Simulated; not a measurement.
## Screening in CsSn2Br5 (I4/mcm)

Wanted: ε∞ of CsSn2Br5 (I4/mcm) from perturbation theory, a sum over states and the RPA step of G0W0, with cost.

Calculated with an electronic-structure code; linear response on LDA, plane waves, PAW.

## (1) The structure

The structure is tetragonal, space group I4/mcm (No. 140). Conventional cell: a = 8.483 Å, b = 8.483 Å, c = 15.280 Å, α = 90.00°, β = 90.00°, γ = 90.00°. Cs has 10 Br at 3.69 to 3.82 Å nearest. Nearest to Sn lie 4 Br at 2.74 to 3.11 Å. Nearest to Br lie 4 Sn at 3.11 Å and 2 Cs at 3.82 Å. Nearest to Br lie 3 Sn at 2.74 to 3.50 Å and 2 Cs at 3.69 Å. Farther neighbours and most contacts between anions are not listed.

The cell and positions come from the Crystallography Open Database and are kept as given unless a step says otherwise. Spin-orbit coupling is left out unless a step names it. The default PAW set here is soft_2. Its files were made with PBE.

## (2) Response to a homogeneous field

ε∞ sets how strongly the crystal screens. Perturbation theory gives it with local fields and without a sum over empty bands.

This step: dielectric response by perturbation theory, LDA, plane waves, PAW.

File input.yaml:

```yaml
crystal:
  lattice:
    - [-4.2415, 4.2415, 7.64]
    - [4.2415, -4.2415, 7.64]
    - [4.2415, 4.2415, -7.64]
  atoms:
    - { symbol: Cs, position: [0.75, 0.75, 0.0] }
    - { symbol: Cs, position: [0.25, 0.25, 0.0] }
    - { symbol: Sn, position: [0.8191, 0.3191, 0.1382] }
    - { symbol: Sn, position: [0.3191, 0.1809, 0.5] }
    - { symbol: Sn, position: [0.1809, 0.6809, 0.8618] }
    - { symbol: Sn, position: [0.6809, 0.8191, 0.5] }
    - { symbol: Br, position: [0.5, 0.5, 0.0] }
    - { symbol: Br, position: [0.0, 0.0, 0.0] }
    - { symbol: Br, position: [0.7886, 0.2886, 0.8204] }
    - { symbol: Br, position: [0.2886, 0.4682, 0.5] }
    - { symbol: Br, position: [0.4682, 0.9682, 0.1796] }
    - { symbol: Br, position: [0.9682, 0.7886, 0.5] }
    - { symbol: Br, position: [0.7114, 0.5318, 0.5] }
    - { symbol: Br, position: [0.2114, 0.7114, 0.1796] }
    - { symbol: Br, position: [0.0318, 0.2114, 0.5] }
    - { symbol: Br, position: [0.5318, 0.0318, 0.8204] }
kpoints:
  mp_grid: { grid: [4, 4, 4] }
hamiltonian:
  xc: lda
scf:
  occupations: { method: fixed }
dielectric: {}
```

Started as:

```
$ dft run input.yaml --threads 3 --pin off --max-ram 92160MiB --backend cuda --events-out ev --progress --plain --runs-dir out --devices 1 --max-vram 13GiB  # rebuilt from the run's record
```

Numbers of over 12 decimals in the logs are rounded to 6 here.

What it wrote:

```text
GPUs: using 1 of 1 available (devices: 1).
Engine: dft, x86_64-unknown-linux-gnu
Pseudopotentials: kind: paw
Pseudopotential: Cs, paw, valence charge 9, recommended cutoff 420 eV (normal), Cs.paw
Pseudopotential: Sn, paw, valence charge 14, recommended cutoff 420 eV (normal), Sn.paw
Pseudopotential: Br, paw, valence charge 7, recommended cutoff 420 eV (normal), Br.paw
Functional definition: SPW92
  exchange = slater_x
  correlation = pw_c
device memory: the entry about to start is reckoned to put 6.1 GiB on a device that reports 36.6 GiB free (of which the cap on the GPU budget leaves the run 13.0 GiB)
GPU FFT provider: cuFFT
GPU libraries: cuBLAS 13.8.2, cuFFT 12.4.0, cuSOLVER 12.3.4
Crystal: 16 atoms, lattice volume = 549.784 Å³
Basis set: ecut = 420 eV, 10805 PW (Γ), exchange–correlation on 144×144×144 points (8 copies of the dense FFT grid, shifted against one another)
Bands: 88, of which v1, the nominal top of the filled ones, is band 72 counted from 1 (71 counted from 0)
Symmetry: 16 space group operations
k-points: 24 of 64 (irreducible under 2 space group operations, time reversal used)
Non-local potential: Cs, projectors of the file, l = 0: 3, l = 1: 2, l = 2: 2, l = 3: 2
Non-local potential: Sn, projectors of the file, l = 0: 2, l = 1: 2, l = 2: 2, l = 3: 2
Non-local potential: Br, projectors of the file, l = 0: 2, l = 1: 2, l = 2: 2
PAW form: soft (Blöchl's): semilocal exchange-correlation on the pseudo side does not see the compensation charge
PAW frozen core: Cs, regenerated for the run's functional, and the local potential with it (the file was generated under x = pbe(κ = 0.804, μ = 0.219515), c = pbe(β = 0.066725))
PAW frozen core: Sn, regenerated for the run's functional, and the local potential with it (the file was generated under x = pbe(κ = 0.804, μ = 0.219515), c = pbe(β = 0.066725))
PAW frozen core: Br, regenerated for the run's functional, and the local potential with it (the file was generated under x = pbe(κ = 0.804, μ = 0.219515), c = pbe(β = 0.066725))
PAW one-centre angular grid: Cs, 194 points (default); XC on 64 Gauss nodes
PAW one-centre angular grid: Sn, 590 points (default); XC on 64 Gauss nodes
PAW one-centre angular grid: Br, 110 points (default); XC on 64 Gauss nodes
Initial density: superposition of atomic densities (neutral atoms: chi_scale 0, normalization atom), corrected by the library's trained network
Initial wavefunctions: pseudopotential atomic-orbital guess
GPU buffer pool allocated for 373248 grid points (all kernels)
GPU transforms: local potential and band sums: pruned to the plane-wave sphere, on 72×72×72
Functional: x = slater, c = lda
SCF iter   1: F=—  HF=-61482.897090 eV  |F-HF|=—  |Δ(HF+E_count)|=         —  Δρ=4.26e-3  dr2=6.40e-2  ethr=1.77e-3  ⟨swp⟩=5.8  Hψ=7383  notcnv=0  defer=318
preconditioner: auto → Resta (q_TF=auto, 2.182 Å⁻¹)  ε∞=3.8  [insulator: Δε(μ)=2.208 eV  Ē_g=9.510 eV  n_scr=88 (ndim 8)  ℏωp=15.8 eV  f_vac=0.054  ε∞_Penn≈3.8]
SCF iter   2: F=—  HF=-61482.884674 eV  |F-HF|=—  |Δ(HF+E_count)|=   1.24e-2  Δρ=2.16e-3  dr2=1.89e-2  ethr=4.45e-5  ⟨swp⟩=2.0  Hψ=4105  notcnv=0  defer=335
SCF iter   3: F=—  HF=-61482.880356 eV  |F-HF|=—  |Δ(HF+E_count)|=   4.32e-3  Δρ=3.27e-4  dr2=8.52e-4  ethr=1.31e-5  ⟨swp⟩=2.3  Hψ=2762  notcnv=0  defer=336
SCF iter   4: F=—  HF=-61482.880335 eV  |F-HF|=—  |Δ(HF+E_count)|=   2.10e-5  Δρ=9.16e-5  dr2=8.33e-5  ethr=5.92e-7  ⟨swp⟩=2.0  Hψ=2860  notcnv=0  defer=335
SCF iter   5: F=—  HF=-61482.880241 eV  |F-HF|=—  |Δ(HF+E_count)|=   9.44e-5  Δρ=2.50e-5  dr2=6.35e-6  ethr=5.78e-8  ⟨swp⟩=2.1  Hψ=2893  notcnv=0  defer=301
SCF iter   6: F=—  HF=-61482.880728 eV  |F-HF|=—  |Δ(HF+E_count)|=   4.88e-4  Δρ=6.67e-6  dr2=3.90e-7  ethr=4.41e-9  ⟨swp⟩=2.0  Hψ=3505  notcnv=0  defer=255
SCF iter   7: F=—  HF=-61482.880728 eV  |F-HF|=—  |Δ(HF+E_count)|=   2.86e-8  Δρ=2.13e-6  dr2=4.19e-8  ethr=2.71e-10  ⟨swp⟩=2.0  Hψ=3455  notcnv=0  defer=255
SCF iter   8: F=—  HF=-61482.880728 eV  |F-HF|=—  |Δ(HF+E_count)|=   8.01e-9  Δρ=5.27e-7  dr2=2.32e-9  ethr=2.91e-11  ⟨swp⟩=2.0  Hψ=3589  notcnv=0  defer=255
SCF iter   9: F=—  HF=-61482.880728 eV  |F-HF|=—  |Δ(HF+E_count)|=  1.38e-10  Δρ=1.40e-7  dr2=1.69e-10  ethr=1.61e-12  ⟨swp⟩=2.0  Hψ=3589  notcnv=0  defer=255
SCF iter  10: F=-61482.880728 eV  HF=-61482.880728 eV  |F-HF|=0.00e0  |Δ(HF+E_count)|=  5.82e-11  Δρ=3.78e-8  dr2=1.74e-11  ethr=1.00e-12  ⟨swp⟩=16.8  Hψ=11835  notcnv=0
SCF 1 converged in 10 iterations: F = -61482.880728 eV  dr2 = 1.74e-11
  greatest PAW one-centre occupation: 0.993 electrons in one spin orbital (limit 2), on the Sn atom at site 4 (counted from 0), in its partial waves of l = 2
the response reads at least the filled bands of the reference SCF and the lowest empty band at each k-point, and that SCF's band table does not vouch for those bands. The notice of the band table in this run's record says why
device memory: the entry about to start is reckoned to put 1.5 GiB on a device that reports 34.6 GiB free (of which the cap on the GPU budget leaves the run 12.7 GiB)
NSCF: frozen V_eff on 1 k-points
device memory: the entry about to start is reckoned to put 1.5 GiB on a device that reports 34.6 GiB free (of which the cap on the GPU budget leaves the run 12.7 GiB)
NSCF: frozen V_eff on 1 k-points
device memory: the entry about to start is reckoned to put 0.1 GiB (of the 0.5 GiB reckoned in all, the device holds 0.4 GiB already) on a device that reports 34.6 GiB free (of which the cap on the GPU budget leaves the run 12.7 GiB)
device memory: the entry about to start is reckoned to put 7.9 GiB (of the 8.3 GiB reckoned in all, the device holds 0.4 GiB already) on a device that reports 34.5 GiB free (of which the cap on the GPU budget leaves the run 12.6 GiB)
DFPT response loops at Γ: preconditioner auto → Resta (q_TF=auto, 2.182 Å⁻¹)  ε∞=5.2 (no band partly filled); β = 1.00, the filter's whole step (`scf.mixing.beta` (0.50) is not read by the response loops at its default; to damp them type it under 1.00, their step now; it binds the ground state too); Broyden in place of MSR1
── the response to a field inside a basis, on 6×6×6 k-points: an SCF that follows is theirs, and a resumed run solves both again ──
device memory: the entry about to start is reckoned to put 2.0 GiB on a device that reports 32.9 GiB free (of which the cap on the GPU budget leaves the run 12.6 GiB)
GPU FFT provider: cuFFT
GPU libraries: cuBLAS 13.8.2, cuFFT 12.4.0, cuSOLVER 12.3.4
Bands: 73, of which v1, the nominal top of the filled ones, is band 72 counted from 1 (71 counted from 0)
k-points: 28 of 216
Initial density: handed on by an earlier stage of this run
Initial wavefunctions: pseudopotential atomic-orbital guess (no wavefunctions were taken with the density)
GPU buffer pool allocated for 373248 grid points (all kernels)
GPU transforms: band sums: pruned to the plane-wave sphere, on 72×72×72
Eigensolver: Dense (28 Hₖ)
SCF iter   1: F=—  HF=-61482.492117 eV  |F-HF|=—  |Δ(HF+E_count)|=         —  Δρ=2.24e-4  dr2=1.40e-4  ethr=1.00e-1
preconditioner: auto → Resta (q_TF=auto, 2.182 Å⁻¹)  ε∞=5.3  [insulator: Δε(μ)=2.250 eV  Ē_g=7.634 eV  n_scr=88 (ndim 8)  ℏωp=15.8 eV  f_vac=0.048  ε∞_Penn≈5.3]
SCF iter   2: F=—  HF=-61482.492098 eV  |F-HF|=—  |Δ(HF+E_count)|=   1.92e-5  Δρ=1.18e-4  dr2=4.45e-5  ethr=9.75e-8
SCF iter   3: F=—  HF=-61482.492097 eV  |F-HF|=—  |Δ(HF+E_count)|=   9.11e-7  Δρ=1.76e-5  dr2=2.30e-6  ethr=3.09e-8
SCF iter   4: F=—  HF=-61482.492097 eV  |F-HF|=—  |Δ(HF+E_count)|=   3.38e-9  Δρ=4.11e-6  dr2=1.68e-7  ethr=1.59e-9
SCF iter   5: F=-61482.492097 eV  HF=-61482.492097 eV  |F-HF|=2.76e-9  |Δ(HF+E_count)|=   3.97e-8  Δρ=1.09e-6  dr2=1.28e-8  ethr=1.16e-10
SCF 1 converged in 5 iterations: F = -61482.492097 eV  dr2 = 1.28e-8
  greatest PAW one-centre occupation: 0.993 electrons in one spin orbital (limit 2), on the Sn atom at site 3 (counted from 0), in its partial waves of l = 2
device memory: the entry about to start is reckoned to put 0.1 GiB (of the 0.6 GiB reckoned in all, the device holds 0.5 GiB already) on a device that reports 32.2 GiB free (of which the cap on the GPU budget leaves the run 12.2 GiB)
device memory: the entry about to start is reckoned to put 10.7 GiB (of the 10.9 GiB reckoned in all, the device holds 0.1 GiB already) on a device that reports 31.9 GiB free (of which the cap on the GPU budget leaves the run 11.7 GiB)
DFPT response loops at Γ: mixed as the last ones told, above
SCF converged after 10 iterations
Free energy (F): -61482.880728 eV
Harris-Foulkes:  -61482.880728 eV  (|F-HF|=0.00e0)
Internal energy: -61482.880728 eV  (E = F + TS)
E sigma→0 (E₀):  -61482.880728 eV
Fermi energy:    3.276280 eV
--- Per-component energies (eV) ---
  E_band       = -915.636336
  E_kinetic    = 2362.420628
  E_local      = -8744.116772  (includes V_loc(G=0)·N_el)
  E_nonlocal   = 668.025359
  E_hartree    = 4026.825012
  E_xc         = -4474.843571
  E_vxc        = -1695.905946  (∫ρ·V_xc dr)
  E_paw        = -47375.197666  (= ΣΔE_a)
  E_vpaw       = -1559.709519  (= ΣTr[D̂ρ^β])
  E_aug_tail   = -0.000006  (compensation charges beyond the density's cutoff)
  E_ewald      = -7950.299530
  E_core_change = 4.305818  (= ΣΔE_core)
  E_smearing   = -0.000000  (= −TS)
  E_closure    = 0.000000  (closes the sum)
  Σ components = -61482.880728   (vs F -61482.880728, Δ=0.00e0)
--- Band table (eV; the first three rows and the last of 24) ---
  k-point 0: bands = [... 68 lower, 2.6326, 2.7205, 3.0023, 3.0023, 5.5343, 6.1721, 6.6751, 6.8148, ... 12 higher]
  k-point 1: bands = [... 68 lower, 2.6841, 2.8937, 2.9389, 3.1525, 5.8425, 6.4509, 6.7889, 6.8806, ... 12 higher]
  k-point 2: bands = [... 68 lower, 2.9174, 2.9661, 3.0595, 3.2067, 5.8613, 5.8613, 6.7964, 6.8724, ... 12 higher]
  k-point 23: bands = [... 68 lower, 2.7649, 2.9204, 3.0500, 3.0500, 5.5212, 5.9573, 6.2022, 6.8456, ... 12 higher]
--- Dielectric response (ions clamped): 3 representative field directions + reference, inside a basis on a mesh of 216 k-points (Σ response iterations 18) ---
  ε∞ (high-frequency dielectric tensor):
        5.295515    -0.000000     0.000000
       -0.000000     5.295515    -0.000000
        0.000000    -0.000000     3.850205
  Born effective charges Z* (e; rows j = field, columns β = displacement):
    site 0:
         1.22501    0.00000    0.00000
        -0.00000    1.22501   -0.00000
        -0.00000   -0.00000    1.79424
    site 1:
         1.22501    0.00000    0.00000
        -0.00000    1.22501   -0.00000
        -0.00000   -0.00000    1.79424
    site 2:
         3.84014   -0.23831   -0.00000
        -0.23831    3.84014   -0.00000
        -0.00000   -0.00000    1.96886
    site 3:
         3.84014    0.23831    0.00000
         0.23831    3.84014   -0.00000
        -0.00000   -0.00000    1.96886
    site 4:
         3.84014   -0.23831    0.00000
        -0.23831    3.84014   -0.00000
        -0.00000   -0.00000    1.96886
    site 5:
         3.84014    0.23831    0.00000
         0.23831    3.84014   -0.00000
        -0.00000   -0.00000    1.96886
    site 6:
        -2.90685    0.34253    0.00000
        -0.34253   -2.90685   -0.00000
        -0.00000   -0.00000   -0.51589
    site 7:
        -2.90685   -0.34253    0.00000
         0.34253   -2.90685   -0.00000
        -0.00000   -0.00000   -0.51589
    site 8:
        -1.49961   -0.18369    0.31954
        -0.18369   -1.49961    0.31954
         0.18765    0.18765   -1.30402
    site 9:
        -1.49961    0.18369   -0.31954
         0.18369   -1.49961    0.31954
        -0.18765    0.18765   -1.30402
    site 10:
        -1.49961   -0.18369   -0.31954
        -0.18369   -1.49961   -0.31954
        -0.18765   -0.18765   -1.30402
    site 11:
        -1.49961    0.18369    0.31954
         0.18369   -1.49961   -0.31954
         0.18765   -0.18765   -1.30402
    site 12:
        -1.49961    0.18369   -0.31954
         0.18369   -1.49961    0.31954
        -0.18765    0.18765   -1.30402
    site 13:
        -1.49961   -0.18369    0.31954
        -0.18369   -1.49961    0.31954
         0.18765    0.18765   -1.30402
    site 14:
        -1.49961    0.18369    0.31954
         0.18369   -1.49961   -0.31954
         0.18765   -0.18765   -1.30402
    site 15:
        -1.49961   -0.18369   -0.31954
        -0.18369   -1.49961   -0.31954
        -0.18765   -0.18765   -1.30402
  Z* charge neutrality: 4.971e-2 e pre-enforcement
  solved inside a basis spanned on kpoints, on 6×6×6 k-points, taken by the longest dipole's decay: ε∞ is read to err by 3.5e-2, Z* by 9.1e-2 e (field_mesh: kpoints solves on kpoints); Z* is corrected for what the basis lacks
```

Wall time 2.1 min (1 × NVIDIA H100 80GB HBM3 (shared by 6 runs) with 3 threads of AMD EPYC 7R13 (Zen 3), shared host); peak memory 5.7 GiB; 4.2 min of CPU time.

In the SCF lines HF is the Harris–Foulkes energy and dr2 the Hartree energy of the density residual, in eV; the loop may stop once dr2 is under the threshold and the program's other checks hold. Hψ counts applications of the Hamiltonian.

Numbers from this step:

| Property | Result |
| --- | --- |
| stated error of ε∞ | 0.035 |

One over ε∞ averages 0.21, somewhat under the quarter of exact exchange in PBE0.

High-frequency dielectric tensor:

```
5.30 0.00 0.00
0.00 5.30 0.00
0.00 0.00 3.85
```

Born effective charge (e), principal values of the symmetric part by kind of site:

| atom | atoms with these values | low | middle | high | mean |
| --- | --- | --- | --- | --- | --- |
| Cs1 | 2 | 1.23 | 1.23 | 1.79 | 1.41 |
| Sn3 | 4 | 1.97 | 3.60 | 4.08 | 3.22 |
| Br7 | 2 | -2.91 | -2.91 | -0.52 | -2.11 |
| Br9 | 8 | -1.90 | -1.32 | -1.09 | -1.43 |

In full for Cs1:

```
1.23 0.00 0.00
0.00 1.23 0.00
0.00 0.00 1.79
```

## (3) Independent-particle spectrum

The independent-particle spectrum shows where the oscillator strength lies, before excitons and local fields.

This step: independent-particle optics on LDA, plane waves, PAW.

input.yaml, as its differences from that of step 2:

```diff
@@ -28,2 +28,4 @@
   occupations: { method: fixed }
-dielectric: {}
+  n_extra_bands: 376
+output:
+  optics: { e_range: [0, 25], de: 0.1, sigma: 0.2 }
```

What it wrote:

```text
[...]
GPUs: using 1 of 1 available (devices: 1).
[...]
GPU FFT provider: cuFFT
GPU libraries: cuBLAS 13.8.2, cuFFT 12.4.0, cuSOLVER 12.3.4
Crystal: 16 atoms, lattice volume = 549.784 Å³
Basis set: ecut = 420 eV, 10805 PW (Γ)
Bands: 448, of which v1, the nominal top of the filled ones, is band 72 counted from 1 (71 counted from 0)
Symmetry: 16 space group operations
[...]
k-points: 13 of 64
[...]
GPU buffer pool allocated for 373248 grid points (all kernels)
[...]
SCF iter   1: F=—  HF=-61482.909879 eV  |F-HF|=—  |Δ(HF+E_count)|=         —  Δρ=4.15e-3  dr2=6.15e-2  ethr=1.77e-3  ⟨swp⟩=4.9  Hψ=19990  notcnv=0  defer=4857
[...]
SCF iter  11: F=-61482.880738 eV  HF=-61482.880738 eV  |F-HF|=0.00e0  |Δ(HF+E_count)|=  6.55e-11  Δρ=1.31e-8  dr2=7.07e-13  ethr=1.00e-12  ⟨swp⟩=18.4  Hψ=74776  notcnv=0
SCF 1 converged in 11 iterations: F = -61482.880738 eV  dr2 = 7.07e-13
[...]
Optics k sum: 0 of 13 k-points
Optics k sum: 1 of 13 k-points
[...]
Optics k sum: 13 of 13 k-points
[...]
SCF converged after 11 iterations
Free energy (F): -61482.880738 eV
[...]
Internal energy: -61482.880738 eV  (E = F + TS)
E sigma→0 (E₀):  -61482.880738 eV
Fermi energy:    3.276281 eV
[...]
--- Band table (eV; the first three rows and the last of 13) ---
  k-point 0: bands = [... 68 lower, 2.6326, 2.7205, 3.0023, 3.0023, 5.5343, 6.1721, 6.6751, 6.8148, ... 372 higher]
  k-point 1: bands = [... 68 lower, 2.6841, 2.8937, 2.9389, 3.1525, 5.8425, 6.4509, 6.7889, 6.8806, ... 372 higher]
  k-point 2: bands = [... 68 lower, 2.9174, 2.9661, 3.0595, 3.2067, 5.8613, 5.8613, 6.7964, 6.8724, ... 372 higher]
  k-point 12: bands = [... 68 lower, 2.7649, 2.9204, 3.0500, 3.0500, 5.5212, 5.9573, 6.2022, 6.8456, ... 372 higher]
```

Wall time 2.4 min (1 × NVIDIA H100 80GB HBM3 (shared by 6 runs) with 3 threads); peak memory 3 GiB; 3 min of CPU time.

This step gave:

| Quantity | Value |
| --- | --- |
| ε∞ without local fields (xx, yy, zz) | 5.914, 5.914, 5.304 |
| electrons in the f-sum (xx, yy, zz) | 137.8, 137.8, 137.9 |
| bands in the explicit sum (the static value is completed to all bands) | 448 |

The sum gives ε∞ = 5.91 and 5.30 without local fields.

(Part 1 of 2 ends here.)

[Paths, hosts, dates, memory and timing lines, banners, echoed tables and standing remarks are left out of the program output.]

[Logs are printed without paths, hosts, clocks, repeated set-up lines and the standing remarks that a program may print on its own settings, such as how far it seeks lower states.]

[Runs of the session that timed out or met a known fault of the program may be left out.]

[Cells called generated may have been cut or substituted from an entry of the Crystallography Open Database or the Materials Project.]

[Hosts, paths, dates, database ids (printed as entryN), source tags and the programs' standing remarks are cut or masked in the printed files.]
